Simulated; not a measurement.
## Charge state 0 of Ga_i (4-fold void) in GaN (F-43m)

How does the lattice of GaN (F-43m) respond to Ga_i (4-fold void) at charge 0, and which states lie at the filling edge? The model is a cell of 54 host atoms with 1 Ga put in.

Main program and level: unnamed code; plane-wave PAW DFT, r2SCAN and PBEsol; relaxation and single points of a defect supercell.

### Step 1. The structure

The cell holds 55 atoms: 28 Ga and 27 N. Its edges and angles: a = 9.542 Å, b = 9.542 Å, c = 9.542 Å, α = 60.0°, β = 60.0°, γ = 60.0°. It derives from GaN (space group F-43m). Nearest the centre at fractional (0.167, 0.833, 0.833): Ga55 at 0.00 Å, N18 at 1.95 Å, N36 at 1.95 Å, N14 at 1.95 Å, N6 at 1.95 Å, Ga35 at 2.25 Å, Ga31 at 2.25 Å, Ga23 at 2.25 Å.

Coordinates:

```xyz
55
Lattice="0.0000 6.7473 6.7473 6.7473 0.0000 6.7473 6.7473 6.7473 0.0000" Properties=species:S:1:pos:R:3 pbc="T T T"
Ga    0.0000    0.0000    0.0000
N     1.1245    1.1245    1.1245
Ga    2.2491    2.2491    0.0000
N     3.3736    3.3736    1.1245
Ga    4.4982    4.4982    0.0000
N     5.6227    5.6227    1.1245
Ga    2.2491    0.0000    2.2491
N     3.3736    1.1245    3.3736
Ga    4.4982    2.2491    2.2491
N     5.6227    3.3736    3.3736
Ga    6.7473    4.4982    2.2491
N     7.8718    5.6227    3.3736
Ga    4.4982    0.0000    4.4982
N     5.6227    1.1245    5.6227
Ga    6.7473    2.2491    4.4982
N     7.8718    3.3736    5.6227
Ga    8.9964    4.4982    4.4982
N    10.1209    5.6227    5.6227
Ga    0.0000    2.2491    2.2491
N     1.1245    3.3736    3.3736
Ga    2.2491    4.4982    2.2491
N     3.3736    5.6227    3.3736
Ga    4.4982    6.7473    2.2491
N     5.6227    7.8718    3.3736
Ga    2.2491    2.2491    4.4982
N     3.3736    3.3736    5.6227
Ga    4.4982    4.4982    4.4982
N     5.6227    5.6227    5.6227
Ga    6.7473    6.7473    4.4982
N     7.8718    7.8718    5.6227
Ga    4.4982    2.2491    6.7473
N     5.6227    3.3736    7.8718
Ga    6.7473    4.4982    6.7473
N     7.8718    5.6227    7.8718
Ga    8.9964    6.7473    6.7473
N    10.1209    7.8718    7.8718
Ga    0.0000    4.4982    4.4982
N     1.1245    5.6227    5.6227
Ga    2.2491    6.7473    4.4982
N     3.3736    7.8718    5.6227
Ga    4.4982    8.9964    4.4982
N     5.6227   10.1209    5.6227
Ga    2.2491    4.4982    6.7473
N     3.3736    5.6227    7.8718
Ga    4.4982    6.7473    6.7473
N     5.6227    7.8718    7.8718
Ga    6.7473    8.9964    6.7473
N     7.8718   10.1209    7.8718
Ga    4.4982    4.4982    8.9964
N     5.6227    5.6227   10.1209
Ga    6.7473    6.7473    8.9964
N     7.8718    7.8718   10.1209
Ga    8.9964    8.9964    8.9964
N    10.1209   10.1209   10.1209
Ga   11.2455    6.7473    6.7473
```

Screening for the image-charge correction: ε∞ = 6.00, ε0 = 10.56, computed on the host (DFPT, PBEsol, on the r2SCAN cell), and a cell off the functional's own equilibrium shifts the ionic part.

The cell's shortest repeat is 9.5 Å.

Spin is on, and the cell's moment is fixed at 1 μB.

### Step 2. Relaxing the atoms, r2SCAN

Each atom starts 0.05 Å or so off its site in a random direction: a symmetric start keeps its symmetry, and would miss off-centre moves and Jahn–Teller distortions. Forces are taken on a 2×2×2 shifted mesh. The electron count is odd, so at least one spin is unpaired; this run locks the moment at 1 μB.

File q0_M1.relax/input.yaml:

```yaml
crystal:
  lattice:
    - [0.0, 2.24909694, 2.24909694]
    - [2.24909694, 0.0, 2.24909694]
    - [2.24909694, 2.24909694, 0.0]
  atoms:
    - { symbol: Ga, position: [0.0, 0.0, 0.0] }
    - { symbol: "N", position: [0.25, 0.25, 0.25] }
  supercell: [3, 3, 3]
  defects:
    - { interstitial: { symbol: Ga, position: [0.166667, 0.833333, 0.833333] } }
basis:
  ecutwfc: 500
  xc_grid: 2
hamiltonian:
  xc: r2scan
  pseudopotentials: { kind: paw, paw: { folder: soft_1 } }
kpoints:
  mp_grid: { grid: [2, 2, 2], shift: [0.5, 0.5, 0.5] }
magnetization:
  spin_polarized: true
  initial_magnetization: 1
  spin_locking: { lock_magnetization: hard }
scf:
  occupations: { method: fixed }
  max_iter: 80
output:
  forces: true
  charged_corrections: { epsilon: 6.0, static_epsilon: 10.56 }
relax:
  f_tol: 0.02
  max_steps: 80
  random_displacement: { amplitude: 0.05, seed: 769 }
checkpoint:
  write: "../q0_M1.relax.run"
  compress: false
  write_wavefunctions: true
  write_every: 100000
```

Launch:

```bash
> dft run input.yaml --threads 4 --pin off --max-ram 15073MiB --backend cpu --events-out ev --progress --plain --runs-dir out
```

Numbers of over 12 decimals in the logs are rounded to 6 here.

Output:

```text
[... repeated set-up lines and file paths are left out, and long positions are rounded to six places ...]
Warning: This run holds its total moment fixed (magnetization.spin_locking.lock_magnetization: hard) and mixes its density by anderson or broyden (scf.mixing.algorithm, typed or taken by auto). [...]
Engine: dft, aarch64-unknown-linux-gnu
Pseudopotentials: kind: paw
Pseudopotential: Ga, paw, valence charge 13, recommended cutoff 500 eV (meta_gga), soft_1/Ga.paw
Pseudopotential: N, paw, valence charge 5, recommended cutoff 500 eV (meta_gga), soft_1/N.paw
Functional definition: r2SCAN
  parameter k0 = 0.174
  parameter k1 = 0.065
  parameter a1 = 4.9479
  exchange = r2scan_x(k0 = k0, k1 = k1, a1 = a1)
  correlation = r2scan_c
Crystal: 55 atoms, lattice volume = 614.353 Å³
Basis set: ecut = 500 eV, 15593 PW (Γ), exchange–correlation on 144×144×144 points (8 copies of the dense FFT grid, shifted against one another)
Bands: 305, of which v1, the nominal top of the filled ones, is band 250 counted from 1 (249 counted from 0)
Symmetry: 1 space group operations
k-points: 4 of 8 (time reversal used)
Non-local potential: Ga, projectors of the file, l = 0: 2, l = 1: 2, l = 2: 3, l = 3: 1
Non-local potential: N, projectors of the file, l = 0: 2, l = 1: 2, l = 2: 1
PAW form: soft (Blöchl's): semilocal exchange-correlation on the pseudo side does not see the compensation charge
PAW frozen core: Ga, regenerated for the run's functional (the file was generated under x = pbe(κ = 0.804, μ = 0.219515), c = pbe(β = 0.066725))
PAW frozen core: N, regenerated for the run's functional (the file was generated under x = pbe(κ = 0.804, μ = 0.219515), c = pbe(β = 0.066725))
PAW one-centre angular grid: Ga, 590 points (default); XC on 160 Gauss nodes
PAW one-centre angular grid: N, 302 points (default); XC on 160 Gauss nodes
Initial density: superposition of atomic densities (chi_scale 0.1, normalization cell, long waves kept (reshape's long-wave potential 0.21 eV rms))
Starting moments: Σ|m| = 1 μB on 55 of 55 sites
Initial wavefunctions: pseudopotential atomic-orbital guess
Functional: x = r2scan, c = r2scan; τ floored in thin density (d = 2e-4 eV/Å³)
SCF iter   1: F=—  HF=-116550.413440 eV  |F-HF|=—  |Δ(HF+E_count)|=         —  Δρ=5.82e-2 (↑5.63e-2 ↓5.82e-2)  dr2=6.73e1  dr2_τ=1.98e0  dr2_m=3.42e-2  M=1.000 μB ∫|m|=1.003 μB  β_m=1.20  ethr=3.10e-3  ⟨swp⟩=4.0  Hψ=6924  notcnv=0  defer=422
preconditioner: auto → Resta (q_TF=auto, 2.635 Å⁻¹)  ε∞=4.5  [insulator: Δε(μ)=0.187 eV  Ē_g=17.943 eV  n_scr=180 (ndim 8)  ℏωp=33.5 eV  f_vac=0.000  ε∞_Penn≈4.5]
spin=Collinear: Resta preconditioning applied to the charge; magnetization (m = ρ↑ − ρ↓) channel mixes plain (no charge-response kernel on spin).
SCF iter   2: F=—  HF=-116539.476327 eV  |F-HF|=—  |Δ(HF+E_count)|=    1.09e1  Δρ=3.66e-2 (↑3.66e-2 ↓3.62e-2)  dr2=2.43e1  dr2_τ=9.47e-2  dr2_m=1.47e-3  M=1.000 μB ∫|m|=1.028 μB  β_m=1.20  ethr=3.10e-3  ⟨swp⟩=2.5  Hψ=4042  notcnv=0  defer=410  κ⁻¹=1.0e0(r=1)
SCF iter   3: F=—  HF=-116537.443158 eV  |F-HF|=—  |Δ(HF+E_count)|=    2.03e0  Δρ=1.68e-2 (↑1.62e-2 ↓1.68e-2)  dr2=3.71e0  dr2_τ=2.14e-2  dr2_m=1.70e-3  M=1.000 μB ∫|m|=1.048 μB  β_m=1.20  ethr=3.10e-3  ⟨swp⟩=3.0  Hψ=4032  notcnv=0  defer=418  κ⁻¹=7.8e-2(r=2)
SCF iter   4: F=—  HF=-116537.428429 eV  |F-HF|=—  |Δ(HF+E_count)|=   1.47e-2  Δρ=9.31e-3 (↑9.31e-3 ↓9.20e-3)  dr2=1.16e0  dr2_τ=1.12e-2  dr2_m=3.57e-4  M=1.000 μB ∫|m|=1.038 μB  β_m=1.20  ethr=7.44e-4  ⟨swp⟩=2.0  Hψ=2691  notcnv=0  defer=425  κ⁻¹=9.8e-3(r=3)
SCF iter   5: F=—  HF=-116537.356516 eV  |F-HF|=—  |Δ(HF+E_count)|=   7.19e-2  Δρ=2.24e-3 (↑2.24e-3 ↓1.91e-3)  dr2=6.59e-2  dr2_τ=3.90e-4  dr2_m=6.43e-4  M=1.000 μB ∫|m|=1.031 μB  β_m=1.20  ethr=2.33e-4  ⟨swp⟩=2.0  Hψ=3367  notcnv=0  defer=424  κ⁻¹=3.2e-4(r=4)
SCF iter   6: F=—  HF=-116537.383333 eV  |F-HF|=—  |Δ(HF+E_count)|=   2.68e-2  Δρ=1.72e-3 (↑1.44e-3 ↓1.72e-3)  dr2=2.84e-2  dr2_τ=1.72e-4  dr2_m=2.56e-4  M=1.000 μB ∫|m|=1.035 μB  β_m=1.20  ethr=1.32e-5  ⟨swp⟩=2.5  Hψ=4025  notcnv=0  defer=428  κ⁻¹=2.8e-4(r=5)
SCF iter   7: F=—  HF=-116537.404244 eV  |F-HF|=—  |Δ(HF+E_count)|=   2.09e-2  Δρ=6.71e-4 (↑6.71e-4 ↓5.70e-4)  dr2=4.36e-3  dr2_τ=2.42e-5  dr2_m=6.35e-5  M=1.000 μB ∫|m|=1.037 μB  β_m=1.20  ethr=5.69e-6  ⟨swp⟩=2.4  Hψ=4047  notcnv=0  defer=428  κ⁻¹=4.4e-5(r=6)
SCF iter   8: F=—  HF=-116537.405268 eV  |F-HF|=—  |Δ(HF+E_count)|=   1.02e-3  Δρ=2.53e-4 (↑2.29e-4 ↓2.53e-4)  dr2=9.85e-4  dr2_τ=5.44e-6  dr2_m=5.64e-6  M=1.000 μB ∫|m|=1.034 μB  β_m=1.20  ethr=8.73e-7  ⟨swp⟩=2.0  Hψ=4452  notcnv=0  defer=428  κ⁻¹=2.0e-5(r=7)
SCF iter   9: F=—  HF=-116537.405266 eV  |F-HF|=—  |Δ(HF+E_count)|=   2.40e-6  Δρ=8.58e-5 (↑8.58e-5 ↓8.19e-5)  dr2=1.10e-4  dr2_τ=9.98e-7  dr2_m=1.97e-6  M=1.000 μB ∫|m|=1.033 μB  β_m=1.20  ethr=1.97e-7  ⟨swp⟩=2.0  Hψ=4027  notcnv=0  defer=428  κ⁻¹=3.7e-6(r=8)
SCF iter  10: F=—  HF=-116537.405396 eV  |F-HF|=—  |Δ(HF+E_count)|=   1.30e-4  Δρ=4.26e-5 (↑4.25e-5 ↓4.26e-5)  dr2=1.30e-5  dr2_τ=1.93e-7  dr2_m=2.45e-7  M=1.000 μB ∫|m|=1.034 μB  β_m=1.20  ethr=2.20e-8  ⟨swp⟩=2.0  Hψ=4027  notcnv=0  defer=428  κ⁻¹=1.2e-6(r=8)
SCF iter  11: F=—  HF=-116537.405442 eV  |F-HF|=—  |Δ(HF+E_count)|=   4.60e-5  Δρ=2.95e-5 (↑2.95e-5 ↓2.92e-5)  dr2=6.18e-6  dr2_τ=7.44e-8  dr2_m=2.41e-8  M=1.000 μB ∫|m|=1.034 μB  β_m=1.20  ethr=2.00e-9  ⟨swp⟩=3.0  Hψ=6464  notcnv=0  κ⁻¹=7.1e-7(r=8)
SCF iter  12: F=-116537.405472 eV  HF=-116537.405469 eV  |F-HF|=3.35e-6  |Δ(HF+E_count)|=   2.72e-5  Δρ=1.38e-5 (↑1.35e-5 ↓1.38e-5)  dr2=1.81e-6  dr2_τ=1.81e-8  dr2_m=1.95e-8  M=1.000 μB ∫|m|=1.034 μB  ethr=1.24e-9  ⟨swp⟩=3.0  Hψ=6464  notcnv=0
SCF 1 converged in 12 iterations: F = -116537.405472 eV  dr2 = 1.81e-6
  greatest PAW one-centre occupation: 0.994 electrons in one spin orbital (limit 2), on the Ga atom at site 12 (counted from 0), in its partial waves of l = 2
relax step   1: F+E_penalty+E_count = -116537.40547204 eV  Δ(F+E_penalty+E_count) = +0.000e0 eV  max|allowed force component| = 5.834e0 eV/Å  Δτ_max = 0.0000 Å  (12 SCF iters, dr2 threshold 1.00e-5 eV, accepted)
[... the SCF cycles and remarks between the steps are left out from here to the last step ...]
relax step   2: F+E_penalty+E_count = -116540.77410473 eV  Δ(F+E_penalty+E_count) = -3.369e0 eV  max|allowed force component| = 2.466e0 eV/Å  Δτ_max = 0.1088 Å  (8 SCF iters, dr2 threshold 1.00e-4 eV, accepted)
relax step   3: F+E_penalty+E_count = -116541.72844931 eV  Δ(F+E_penalty+E_count) = -9.543e-1 eV  max|allowed force component| = 1.270e-1 eV/Å  Δτ_max = 0.0942 Å  (8 SCF iters, dr2 threshold 1.00e-4 eV, accepted)
[...]
relax step  17: F+E_penalty+E_count = -116542.36846720 eV  Δ(F+E_penalty+E_count) = -6.749e-3 eV  max|allowed force component| = 4.771e-2 eV/Å  Δτ_max = 0.0164 Å  (10 SCF iters, accepted)
SCF iter   1: F=—  HF=-116542.367634 eV  |F-HF|=—  |Δ(HF+E_count)|=         —  Δρ=4.45e-4 (↑4.16e-4 ↓4.45e-4)  dr2=2.30e-3  dr2_τ=8.61e-4  dr2_m=7.29e-6  M=1.000 μB ∫|m|=1.048 μB  β_m=1.20  ethr=3.25e-6  ⟨swp⟩=5.0  Hψ=5572  notcnv=0  defer=428
SCF iter   2: F=—  HF=-116542.369254 eV  |F-HF|=—  |Δ(HF+E_count)|=   1.62e-3  Δρ=3.02e-4 (↑3.02e-4 ↓2.97e-4)  dr2=8.50e-4  dr2_τ=1.98e-6  dr2_m=3.07e-7  M=1.000 μB ∫|m|=1.048 μB  β_m=1.20  ethr=4.62e-7  ⟨swp⟩=2.0  Hψ=4684  notcnv=0  defer=428  κ⁻¹=1.0e0(r=1)
SCF iter   3: F=—  HF=-116542.369187 eV  |F-HF|=—  |Δ(HF+E_count)|=   6.69e-5  Δρ=1.66e-4 (↑1.62e-4 ↓1.66e-4)  dr2=2.55e-4  dr2_τ=8.96e-7  dr2_m=9.83e-8  M=1.000 μB ∫|m|=1.048 μB  β_m=1.20  ethr=1.70e-7  ⟨swp⟩=2.0  Hψ=3819  notcnv=0  defer=404  κ⁻¹=1.1e-1(r=2)
SCF iter   4: F=—  HF=-116542.369199 eV  |F-HF|=—  |Δ(HF+E_count)|=   1.27e-5  Δρ=3.35e-5 (↑3.34e-5 ↓3.35e-5)  dr2=2.10e-5  dr2_τ=1.50e-7  dr2_m=4.55e-8  M=1.000 μB ∫|m|=1.048 μB  β_m=1.20  ethr=5.10e-8  ⟨swp⟩=2.0  Hψ=3928  notcnv=0  defer=404  κ⁻¹=5.3e-3(r=3)
SCF iter   5: F=—  HF=-116542.369192 eV  |F-HF|=—  |Δ(HF+E_count)|=   7.59e-6  Δρ=1.97e-5 (↑1.97e-5 ↓1.85e-5)  dr2=7.52e-6  dr2_τ=2.55e-8  dr2_m=2.36e-8  M=1.000 μB ∫|m|=1.048 μB  β_m=1.20  ethr=4.21e-9  ⟨swp⟩=2.0  Hψ=3827  notcnv=0  defer=403  κ⁻¹=1.1e-3(r=4)
SCF iter   6: F=—  HF=-116542.369195 eV  |F-HF|=—  |Δ(HF+E_count)|=   3.62e-6  Δρ=1.22e-5 (↑1.08e-5 ↓1.22e-5)  dr2=2.64e-6  dr2_τ=9.21e-9  dr2_m=1.82e-8  M=1.000 μB ∫|m|=1.048 μB  β_m=1.20  ethr=1.51e-9  ⟨swp⟩=2.0  Hψ=3813  notcnv=0  defer=403  κ⁻¹=4.9e-4(r=5)
SCF iter   7: F=—  HF=-116542.369196 eV  |F-HF|=—  |Δ(HF+E_count)|=   1.87e-7  Δρ=2.76e-6 (↑2.76e-6 ↓2.67e-6)  dr2=1.44e-7  dr2_τ=6.42e-10  dr2_m=5.95e-9  M=1.000 μB ∫|m|=1.048 μB  β_m=1.20  ethr=5.29e-10  ⟨swp⟩=2.0  Hψ=3949  notcnv=0  defer=403  κ⁻¹=8.2e-5(r=6)
SCF iter   8: F=-116542.369196 eV  HF=-116542.369196 eV  |F-HF|=1.74e-7  |Δ(HF+E_count)|=   1.13e-7  Δρ=1.73e-6 (↑1.73e-6 ↓1.68e-6)  dr2=5.83e-8  dr2_τ=2.28e-10  dr2_m=1.69e-10  M=1.000 μB ∫|m|=1.048 μB  ethr=2.00e-11  ⟨swp⟩=3.0  Hψ=6439  notcnv=0
SCF 18 converged in 8 iterations: F = -116542.369196 eV  dr2 = 5.83e-8
relax step  18: F+E_penalty+E_count = -116542.36919585 eV  Δ(F+E_penalty+E_count) = -7.287e-4 eV  max|allowed force component| = 1.648e-2 eV/Å  Δτ_max = 0.0111 Å  (8 SCF iters, accepted)
NSCF: frozen V_eff on 4 k-points
the band table was solved once a step of the walk had ended and its energy, with any forces and stress, was formed, with the checks that follow a solve (9383 applications of the Hamiltonian). They found nothing against the state; [...]
iter 1 solved again at ethr=1.17e-11 eV; its pass at ethr=3.10e-3 eV (dr2=5.84e-8 eV) is discarded
SCF iter   1: F=—  HF=-116542.369196 eV  |F-HF|=—  |Δ(HF+E_count)|=         —  Δρ=1.73e-6 (↑1.73e-6 ↓1.68e-6)  dr2=5.83e-8  dr2_τ=2.28e-10  dr2_m=1.69e-10  M=1.000 μB ∫|m|=1.048 μB  β_m=1.20  ethr=1.17e-11  ⟨swp⟩=1.0  Hψ=6776  notcnv=0
SCF iter   2: F=-116542.369196 eV  HF=-116542.369196 eV  |F-HF|=9.74e-8  |Δ(HF+E_count)|=   9.78e-8  Δρ=1.32e-6 (↑1.29e-6 ↓1.32e-6)  dr2=3.32e-8  dr2_τ=1.26e-10  dr2_m=1.06e-11  M=1.000 μB ∫|m|=1.048 μB  ethr=1.17e-11  ⟨swp⟩=3.0  Hψ=6256  notcnv=0
SCF 19 converged in 2 iterations: F = -116542.369196 eV  dr2 = 3.32e-8
NSCF: frozen V_eff on 4 k-points
the band table was solved once a step of the walk had ended and its energy, with any forces and stress, was formed, with the checks that follow a solve (7175 applications of the Hamiltonian). They found nothing against the state; [...]
SCF converged after 2 iterations
Stability not checked: this state was not tested for a lower state beside it, because the mixer in use, unlike msr1, does not test its closes by its own steps (another_mixer; see scf.mixing.algorithm and scf.lower_state_search)
Magnetization: 1.0000 μB (250.0000 up, 249.0000 down)
Absolute magnetization: 1.0316 μB (∫|ρ↑−ρ↓|, with the PAW one-centre terms)
Spin contamination: 0.0008 ħ² per cell (⟨S²⟩ above its minimum at these occupations)
Per-site moments (μB) at R_I (Å): [(0.00343679, 0.786567), (0.012131, 0.789091), (0.00246327, 0.800969), [... 52 left out ...]
Free energy (F): -116542.369196 eV
Harris-Foulkes:  -116542.369196 eV  (|F-HF|=9.74e-8)
Internal energy: -116542.369196 eV  (E = F + TS)
E sigma→0 (E₀):  -116542.369196 eV
Fermi energy:    13.046374 (↑ 13.361961, ↓ 12.063009) eV
--- Per-component energies (eV) ---
  E_band       = -262.224359
  E_kinetic    = 6636.705730
  E_local      = -39118.844553  (includes V_loc(G=0)·N_el)
  E_nonlocal   = -1523.440923
  E_hartree    = 25001.453548
  E_xc         = -3198.390497
  E_vxc        = -3856.706598  (∫ρ·V_xc dr)
  E_paw        = -59816.596231  (= ΣΔE_a)
  E_vpaw       = -12613.120847  (= ΣTr[D̂ρ^β])
  E_aug_tail   = 0.000703  (compensation charges beyond the density's cutoff)
  E_vtau       = 210.274887  (kinetic-family band-sum trace: ∫τ·v_τ [+ j·A + Jᵃ·Aᵃ] dr)
  E_ewald      = -44504.172893
  E_core_change = -19.084079  (= ΣΔE_core)
  E_smearing   = -0.000000  (= −TS)
  E_closure    = -0.000000  (closes the sum)
  Σ components = -116542.369196   (vs F -116542.369196, Δ=0.00e0)
--- Forces (eV/Å), atoms counted from 1 ---
  atom   1  Ga    -0.00531975    -0.00056775     0.00032223
  atom   2  N     -0.00187475    -0.00181438    -0.00296162
  [... 2 atoms left out ...]
  atom   5  Ga     0.00744591    -0.00623328     0.00108535
  atom   6  N      0.00344696    -0.00509649     0.00398112
  [... 6 atoms left out ...]
  atom  13  Ga     0.00690496     0.00521015    -0.00496500
  atom  14  N      0.00368695     0.00271434    -0.00223808
  [... 3 atoms left out ...]
  atom  18  N     -0.00721476     0.00588424     0.01272151
  [... 4 atoms left out ...]
  atom  23  Ga     0.00795944    -0.00468038    -0.00499434
  [... 7 atoms left out ...]
  atom  31  Ga     0.00801169     0.00288593    -0.00230704
  [... 3 atoms left out ...]
  atom  35  Ga    -0.01084568     0.00442526     0.00028372
  atom  36  N     -0.01648072     0.00700367     0.00331230
  [... 18 atoms left out ...]
  atom  55  Ga     0.00583525     0.00455623     0.00830292
  max |Σ_I F_I| component: 3.81e-4 eV/Å
--- Band table (eV; the first three rows and the last of 8) ---
  k-point 0 ↑: bands = ["-7.0999", "-6.6083", "-6.4426", "-6.4055", [... 297 left out ...] "19.4472", "19.4981", "19.9384", "20.1929"]
  k-point 1 ↑: bands = ["-6.9191", "-6.7454", "-6.5737", "-6.4728", [... 297 left out ...] "19.4023", "19.5496", "19.6679", "19.7671"]
  [... further k-points left out ...]
--- Relaxed structure (18 steps of the walk, 15 accepted, 0 SCFs on fresh bases) ---
  F+E_penalty+E_count = -116542.36919585 eV   max|allowed force component| = 1.648e-2 eV/Å
  atoms:
    - { symbol: Ga, position: [-0.006861, 0.006976, 0.007532] }
    - { symbol: N, position: [0.085209, 0.083577, 0.084148] }
    [... 2 atoms left out ...]
    - { symbol: Ga, position: [-0.010863, -0.002194, 0.661019] }
    - { symbol: N, position: [0.090039, 0.069471, 0.752727] }
    [... 6 atoms left out ...]
    - { symbol: Ga, position: [-0.010900, 0.660411, -0.001600] }
    - { symbol: N, position: [0.090025, 0.752156, 0.069952] }
    [... 3 atoms left out ...]
    - { symbol: N, position: [0.045269, 0.747856, 0.748556] }
    [... 4 atoms left out ...]
    - { symbol: Ga, position: [0.353904, 0.025768, 0.656063] }
    [... 7 atoms left out ...]
    - { symbol: Ga, position: [0.353800, 0.655597, 0.026168] }
    [... 3 atoms left out ...]
    - { symbol: Ga, position: [0.310490, 0.652502, 0.652862] }
    - { symbol: N, position: [0.440821, 0.785842, 0.786260] }
    [... 18 atoms left out ...]
    - { symbol: Ga, position: [0.224809, 0.806471, 0.806813] }
```

It took 33 min on 4 threads of Arm Neoverse V2, shared host; peak memory 6.2 GiB.

The steps of the relaxation:

```csv
step,energy less that of the first step (eV),largest force component (eV/Å)
1,0.0000,5.8338
2,-3.3686,2.4657
3,-4.3230,0.1270
4,-4.3529,0.2069
5,-4.3722,0.3462
6,-4.3977,0.6391
7,-4.6104,0.3495
8,-4.5528,0.7801
9,-4.6945,0.1758
10,-4.7360,0.1323
11,-4.7419,0.2713
12,-4.8424,0.3478
13,-4.8170,1.3032
14,-4.9263,0.7620
15,-4.9562,0.1871
16,-4.9330,0.2804
17,-4.9630,0.0477
18,-4.9637,0.0165
```

Relaxation steps 8, 13, 16 were tried and not accepted.

The atoms that moved most (Å, from the sites as typed, ahead of the random displacement, the mean shift of all atoms taken out):

| atom | dx | dy | dz | length |
| --- | --- | --- | --- | --- |
| N36 | 0.486 | 0.406 | 0.407 | 0.753 |
| Ga55 | -0.361 | 0.212 | 0.213 | 0.469 |
| Ga35 | -0.189 | -0.249 | -0.248 | 0.399 |
| N18 | -0.025 | -0.268 | -0.269 | 0.381 |
| Ga23 | 0.102 | 0.066 | 0.315 | 0.337 |
| Ga31 | 0.102 | 0.313 | 0.065 | 0.336 |
| Ga17 | -0.111 | -0.137 | -0.137 | 0.223 |
| N24 | 0.136 | 0.061 | 0.131 | 0.199 |

The largest force component ends at 0.0165 eV/Å, within the tolerance of 0.02 eV/Å. The energy fell by 4.96 eV, counted from the randomly displaced start.

Neighbours of Ga55 at the end:

| atom | distance (Å) |
| --- | --- |
| N36 | 1.885 |
| N6 | 2.088 |
| N14 | 2.089 |
| Ga35 | 2.177 |
| Ga31 | 2.400 |
| Ga23 | 2.400 |
| N18 | 2.404 |
| Ga5 | 2.609 |
| Ga13 | 2.611 |

[end of part 1 of 2]

[Logs are printed without paths, hosts, clocks, repeated set-up lines and the standing remarks that a program may print on its own settings, such as how far it seeks lower states.]

[Hosts, paths, dates, database ids (printed as entryN), source tags and the programs' standing remarks are cut or masked in the printed files.]

[A defect's name tells the site on which it was built; relaxed atoms can leave that site.]

[For some hosts the program warned that the k-mesh of the response run may be too coarse for force constants and the static dielectric constant; such warnings are not shown here.]
